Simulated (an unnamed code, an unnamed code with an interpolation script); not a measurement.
## Settings in Wannier-interpolated G0W0: KSnSb (P6_3mc)

How do the Wannier model and the GW settings move the interpolated bands of KSnSb (P6_3mc)?

Program: the unnamed code. Level of theory: maximally localised Wannier functions, LDA, plane waves, PAW; PAW set soft_1. Results are calculated unless marked as measured.

This is a report of a sequence of runs, with most program output left out.

### Step 1. Set-up

It takes space group P6_3mc (No. 186, hexagonal). The conventional cell has a = 4.350 Å, b = 4.350 Å, c = 13.141 Å, α = 90.00°, β = 90.00°, γ = 120.00°. Nearest to K lie 3 Sb at 3.55 Å and 3 Sn at 3.65 Å. Sn has 3 Sb at 2.88 Å and 3 K at 3.65 Å nearest. Nearest to Sb lie 3 Sn at 2.88 Å and 3 K at 3.55 Å. Farther neighbours are not listed.

The cell and positions come from the Crystallography Open Database and are kept as given unless a step says otherwise. Spin-orbit coupling is left out unless a step names it.

### Step 2. Wannier model on 12×12×4

Localised functions give a small Hamiltonian that interpolates between mesh points at no cost.

Contents of input.yaml:

```yaml
crystal:
  lattice:
    - [4.35, 0.0, 0.0]
    - [-2.175, 3.7672105065, 0.0]
    - [0.0, 0.0, 13.141]
  atoms:
    - { symbol: K, position: [0.3333333333, 0.6666666667, 0.7018] }
    - { symbol: K, position: [0.6666666667, 0.3333333333, 0.2018] }
    - { symbol: Sn, position: [0.0, 0.0, 0.0] }
    - { symbol: Sn, position: [0.0, 0.0, 0.5] }
    - { symbol: Sb, position: [0.3333333333, 0.6666666667, 0.3923] }
    - { symbol: Sb, position: [0.6666666667, 0.3333333333, 0.8923] }
kpoints:
  mp_grid: { grid: [6, 6, 2] }
hamiltonian:
  xc: lda
  pseudopotentials: { kind: paw, paw: { folder: soft_1 }, xc_functional: pbe }
scf:
  occupations: { method: fixed }
  n_extra_bands: 114
output:
  wannier:
    kmesh: [12, 12, 4]
    projections: [{ species: Sb, l: p, shell: 5 }, { species: Sn, l: p, shell: 5 }]
    minimise: true
    write_hr: true
    seedname: w
    conv_tol: 1.0e-06
    max_iter: 20000
    stability_check: false
    disentanglement:
      window: [2.74, 11.77]
      frozen_window: [2.74, 8.77]
      conv_tol: 1.0e-08
```

Launch:

```bash
> dft run input.yaml --threads 2 --pin off --max-ram 92160MiB --backend cuda --events-out ev --progress --plain --runs-dir out --devices 1 --max-vram 13GiB
```

Run time: 67 s. Hardware: 1 × NVIDIA H100 80GB HBM3 (shared by 6 runs) with 2 threads of AMD EPYC 7R13 (Zen 3), shared host; peak memory 2.6 GiB; 84 s of CPU time.

This step gave:

| Item | Value |
| --- | --- |
| gauge-invariant spread | 69.54 Å² |
| diagonal spread | 0.4230 Å² |
| off-diagonal spread | 3.994 Å² |
| total spread | 73.95 Å² |
| least projectability | 0.2699 |
| localisation steps | 2280 |
| disentanglement steps | 83 |
| r.m.s. interpolation error | 0.001262 eV |
| r.m.s. error near the gap | 0.001452 eV |

Near the gap the model misses directly solved bands by 1.5 meV r.m.s. and by 12 meV at most in the window tested. This tests the starting bands, not the corrections carried with them.

### Step 3. Wannier model on 6×6×2

input.yaml, as its differences from that of step 2:

```diff
@@ -22,3 +22,3 @@
   wannier:
-    kmesh: [12, 12, 4]
+    kmesh: [6, 6, 2]
     projections: [{ species: Sb, l: p, shell: 5 }, { species: Sn, l: p, shell: 5 }]
```

Wall time 12 s (1 × NVIDIA H100 80GB HBM3 (shared by 6 runs) with 2 threads); peak memory 1.2 GiB.

This step gave:

```yaml
gauge_invariant_spread: 60.16 Å²
diagonal_spread: 0.3895 Å²
off_diagonal_spread: 5.015 Å²
total_spread: 65.57 Å²
least_projectability: 0.2699
localisation_steps: 362
disentanglement_steps: 30
r_m_s_interpolation_error: 0.01909 eV
r_m_s_error_near_the_gap: 0.01726 eV
```

Near the gap the model misses directly solved bands by 17.3 meV r.m.s. and by 85 meV at most in the window tested. This tests the starting bands, not the corrections carried with them.

Frozen up to 2.27 eV; above it the model need not follow the bands. Electronic bands along the path, in eV, zero at the valence-band top; v1 is the highest filled band, c1 the lowest empty one:

```csv
point,v4,v3,v2,v1,c1,c2,c3,c4
Γ,-0.63,-0.55,-0.55,-0.09,0.27,0.89,2.27,2.27
halfway,-1.41,-1.38,-1.22,-0.56,0.54,1.23,2.17,2.73
M,-1.96,-1.91,-1.60,-1.60,0.70,0.96,1.39,2.03
halfway,-2.39,-2.27,-1.60,-1.55,1.33,1.37,1.98,2.15
K,-2.20,-2.20,-1.80,-1.69,1.11,1.11,2.12,2.90
halfway,-2.14,-2.13,-1.12,-0.61,1.26,1.82,2.19,2.47
Γ,-0.63,-0.55,-0.55,-0.09,0.27,0.89,2.27,2.27
halfway,-0.62,-0.57,-0.57,-0.52,0.54,0.87,2.31,2.31
A,-0.59,-0.59,-0.59,-0.59,0.77,0.77,2.40,2.40
halfway,-1.39,-1.39,-0.84,-0.84,0.80,0.80,2.46,2.46
L,-1.93,-1.93,-1.61,-1.61,0.88,0.88,1.69,1.69
halfway,-2.31,-2.31,-1.58,-1.58,1.37,1.37,2.14,2.14
H,-2.19,-2.19,-1.75,-1.75,1.03,1.03,2.61,2.61
halfway,-2.13,-2.13,-0.82,-0.82,1.43,1.43,2.32,2.32
A,-0.59,-0.59,-0.59,-0.59,0.77,0.77,2.40,2.40
jump to L,-1.93,-1.93,-1.61,-1.61,0.88,0.88,1.69,1.69
halfway,-1.95,-1.92,-1.61,-1.60,0.76,0.95,1.48,1.93
M,-1.96,-1.91,-1.60,-1.60,0.70,0.96,1.39,2.03
jump to H,-2.19,-2.19,-1.75,-1.75,1.03,1.03,2.61,2.61
halfway,-2.19,-2.19,-1.79,-1.71,1.07,1.07,2.27,2.94
K,-2.20,-2.20,-1.80,-1.69,1.11,1.11,2.12,2.90
```

The same for Kohn-Sham, solved directly:

```csv
point,v4,v3,v2,v1,c1,c2,c3,c4
Γ,-0.63,-0.55,-0.55,-0.09,0.27,0.89,2.27,2.27
M,-1.96,-1.91,-1.60,-1.60,0.70,0.96,1.39,2.03
K,-2.20,-2.20,-1.80,-1.69,1.11,1.11,2.12,2.64
Γ,-0.63,-0.55,-0.55,-0.09,0.27,0.89,2.27,2.27
A,-0.59,-0.59,-0.59,-0.59,0.77,0.77,2.40,2.40
L,-1.93,-1.93,-1.61,-1.61,0.88,0.88,1.69,1.69
H,-2.19,-2.19,-1.75,-1.75,1.03,1.03,2.51,2.51
A,-0.59,-0.59,-0.59,-0.59,0.77,0.77,2.40,2.40
L,-1.93,-1.93,-1.61,-1.61,0.88,0.88,1.69,1.69
M,-1.96,-1.91,-1.60,-1.60,0.70,0.96,1.39,2.03
H,-2.19,-2.19,-1.75,-1.75,1.03,1.03,2.51,2.51
K,-2.20,-2.20,-1.80,-1.69,1.11,1.11,2.12,2.64
```

### Step 4. A faulty Wannier input

This step: maximally localised Wannier functions, LDA, plane waves, PAW.

input.yaml, as its differences from that of step 3:

```diff
@@ -28,3 +28,3 @@
     conv_tol: 1.0e-06
-    max_iter: 20000
+    max_iter: 3
     stability_check: false
```

Launch:

```bash
> dft run input.yaml --threads 2 --pin off --max-ram 92160MiB --backend cpu --events-out ev --progress --plain --runs-dir out
```

The job ended after 0.29 s (2 threads; peak memory 0.086 GiB).

The input was rejected at the start.

The program's message: “Error: invalid value for `output.wannier.max_iter`: must be ≥ 5; got 3”

The fault put into this input: too few iterations.

### Step 5. G0W0: 6×6×2 mesh, 724 empty bands, screening to 130 eV, PAW set soft_1 files

G0W0 replaces the xc potential by the self-energy, built once from these orbitals. Only a window of levels is corrected, while the sums run over the empty bands that the input names.

This step: G0W0 on LDA, plane waves, PAW; PAW set soft_1.

input.yaml, the sections that differ from step 4:

```yaml
scf:
  occupations: { method: fixed }
gw:
  n_empty_bands: 724
  ecut_chi: 130.0
  qp_bands: [v6, c4]
  screening: { model: contour_deformation }
# crystal, kpoints, hamiltonian: as in step 4
# output: removed
```

Launch:

```bash
> dft run input.yaml --threads 2 --pin off --max-ram 92160MiB --backend cuda --events-out ev --progress --plain --runs-dir out --devices 1 --max-vram 13GiB
```

Run time: 2.3 min. Hardware: 1 × NVIDIA H100 80GB HBM3 (shared by 6 runs) with 2 threads; peak memory 2.4 GiB.

The G0W0 gap on the mesh is 0.544 eV.

### Step 6. G0W0: 3×3×1 mesh, 724 empty bands, screening to 130 eV, PAW set soft_1 files

input.yaml, as its differences from that of step 5:

```diff
@@ -13,3 +13,3 @@
 kpoints:
-  mp_grid: { grid: [6, 6, 2] }
+  mp_grid: { grid: [3, 3, 1] }
 hamiltonian:
```

Run time: 21 s. Hardware: 1 × NVIDIA H100 80GB HBM3 (shared by 6 runs) with 2 threads; peak memory 1.6 GiB.

The G0W0 gap on the mesh is 0.460 eV.

### Step 7. G0W0: 6×6×2 mesh, 336 empty bands, screening to 78 eV, PAW set soft_1 files

input.yaml, as its differences from that of step 6:

```diff
@@ -13,3 +13,3 @@
 kpoints:
-  mp_grid: { grid: [3, 3, 1] }
+  mp_grid: { grid: [6, 6, 2] }
 hamiltonian:
@@ -20,4 +20,4 @@
 gw:
-  n_empty_bands: 724
-  ecut_chi: 130.0
+  n_empty_bands: 336
+  ecut_chi: 78
   qp_bands: [v6, c4]
```

Wall time 45 s (1 × NVIDIA H100 80GB HBM3 (shared by 6 runs) with 2 threads); peak memory 1.7 GiB; 58 s of CPU time.

The G0W0 gap on the mesh is 0.517 eV.

### Step 8. G0W0: 6×6×2 mesh, 724 empty bands, screening to 130 eV, plasmon pole, PAW set soft_1 files

input.yaml, as its differences from that of step 7:

```diff
@@ -20,5 +20,5 @@
 gw:
-  n_empty_bands: 336
-  ecut_chi: 78
+  n_empty_bands: 724
+  ecut_chi: 130.0
   qp_bands: [v6, c4]
-  screening: { model: contour_deformation }
+  screening: { model: godby_needs }
```

Elapsed: 8.5 min, on 1 × NVIDIA H100 80GB HBM3 (shared by 6 runs) with 2 threads; peak memory 8 GiB.

The G0W0 gap on the mesh is 0.534 eV.

### Step 9. Interpolated results

Times are wall times on 1 × NVIDIA H100 80GB HBM3 (shared by 6 runs) with 2 threads of AMD EPYC 7R13 (Zen 3), shared host, good to a factor of about two.

```csv
GW mesh,empty bands,cutoff (eV),frequency,gap on mesh (eV),gap over zone (eV),direct gap (eV),valence width (eV),GW time
6×6×2,724,130,contour deformation,0.544,0.464,0.544,3.800,2.3 min
3×3×1,724,130,contour deformation,0.460,0.397,0.503,3.844,21 s
6×6×2,336,78,contour deformation,0.517,0.443,0.517,3.860,45 s
6×6×2,724,130,plasmon pole,0.534,0.460,0.534,3.939,8.5 min
```

### Step 10. What came out

```yaml
6x6x2_mesh_724_empty_bands_screening_to_130_ev_paw_set_soft_1_files: 0.46 eV
3x3x1_mesh_724_empty_bands_screening_to_130_ev_paw_set_soft_1_files: 0.40 eV
6x6x2_mesh_336_empty_bands_screening_to_78_ev_paw_set_soft_1_files: 0.44 eV
6x6x2_mesh_724_empty_bands_screening_to_130_ev_plasmon_pole_paw_set_soft_1_files: 0.46 eV
```

In words: The largest change, −0.07 eV in the gap over the zone, comes with 3×3×1 mesh, 724 empty bands, screening to 130 eV, PAW set soft_1 files. The first run is a reference, not a converged one, and where a row moves several settings no single cause can be named. Rows on another GW mesh add that mesh's corrections to the bands of the one model. Coarser Wannier mesh (6×6×2): the miss near the gap goes from 1 (the model on 12×12×4) to 17 meV and the total spread from 74.0 to 65.6 Å². With 3×3×1 mesh, 724 empty bands, screening to 130 eV, PAW set soft_1 files the gap over the zone moves by −0.07 eV and that on the mesh by −0.08 eV. With 6×6×2 mesh, 336 empty bands, screening to 78 eV, PAW set soft_1 files the gap over the zone moves by −0.02 eV and that on the mesh by −0.03 eV. With 6×6×2 mesh, 724 empty bands, screening to 130 eV, plasmon pole, PAW set soft_1 files the gap over the zone moves by −0.004 eV and that on the mesh by −0.01 eV. Gaps over the zone and on the mesh differ where an edge lies off the mesh, or where a GW run starts from another density: the starting gap over the zone is 0.269 eV, on the GW meshes it is 0.358 eV and 0.315 eV. The 6×6×2 mesh is coarse for this cell (its supercell is 26 Å along the shortest edge). The RPA ε∞ on it, from the LDA start, is 18.10 and 27.50; such meshes misread the long-range screening, most where the gap is narrow. The many-body steps are scalar-relativistic: spin-orbit coupling is not in them.

[Paths, hosts, dates, memory and timing lines, banners, echoed tables and standing remarks are left out of the program output.]

[Logs are printed without paths, hosts, clocks, repeated set-up lines and the standing remarks that a program may print on its own settings, such as how far it seeks lower states.]

[Runs of the session that timed out or met a known fault of the program may be left out.]

[Hosts, paths, dates, database ids (printed as entryN), source tags and the programs' standing remarks are cut or masked in the printed files.]
